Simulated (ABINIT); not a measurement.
# NaH (Fm-3m): least direct gap against volume

The cell of NaH (Fm-3m) is scaled evenly and the response computed anew at each volume, on one mesh.

Cell: a, b, c = 3.451, 3.451, 3.451 Å (primitive vectors), 2 atoms.

Method: ABINIT 10.8.3, PBE, independent particles, k-mesh 12×12×12, Lorentzian half width 0.04 eV.

Launch of the response step: `optic optic.abi`. The series took 1.8 min in all, its band step included, on 4 threads of Arm Neoverse V2, on a shared host.

| V/V₀ | V (Å³, primitive cell) | least direct gap (eV) |
| --- | --- | --- |
| 0.94 | 27.31 | 4.6978 |
| 0.97 | 28.18 | ? |
| 1.00 | 29.05 | 4.5625 |
| 1.03 | 29.93 | 4.4982 |
| 1.06 | 30.80 | 4.4361 |

For small changes the quantity should be close to linear in ln V.

Working, on the rows shown:

| x = ln(V/V₀) | y = least direct gap |
| --- | --- |
| -0.0618754 | 4.6978 |
| 0 | 4.5625 |
| 0.0295588 | 4.4982 |
| 0.0582689 | 4.4361 |

Means: x̄ = 0.0064881, ȳ = 4.5487. Σ(x − x̄)(y − ȳ) = -0.01728, Σ(x − x̄)² = 0.007929. Slope = -0.01728 / 0.007929 = -2.179; intercept = ȳ − slope · x̄ = 4.5628. The line misses the rows shown by at most 0.00029 eV.

Q: What does the fit predict for the withheld row, and how well does it do?

A: At x = -0.030459 the line gives y = 4.6292 eV. The run gave 4.6290 eV, so the interpolation is off by 0.00016 eV, 0.1 % of the range in the table.

Between the rows on either side of x = 0 the slope is (4.4982 − 4.629) / (0.029559 − (-0.030459)) = -2.179. That is a volume deformation potential of -2.2 eV: the least direct gap on this mesh widens by 22 meV for each per cent of compression. PBE gaps are as a rule too small.
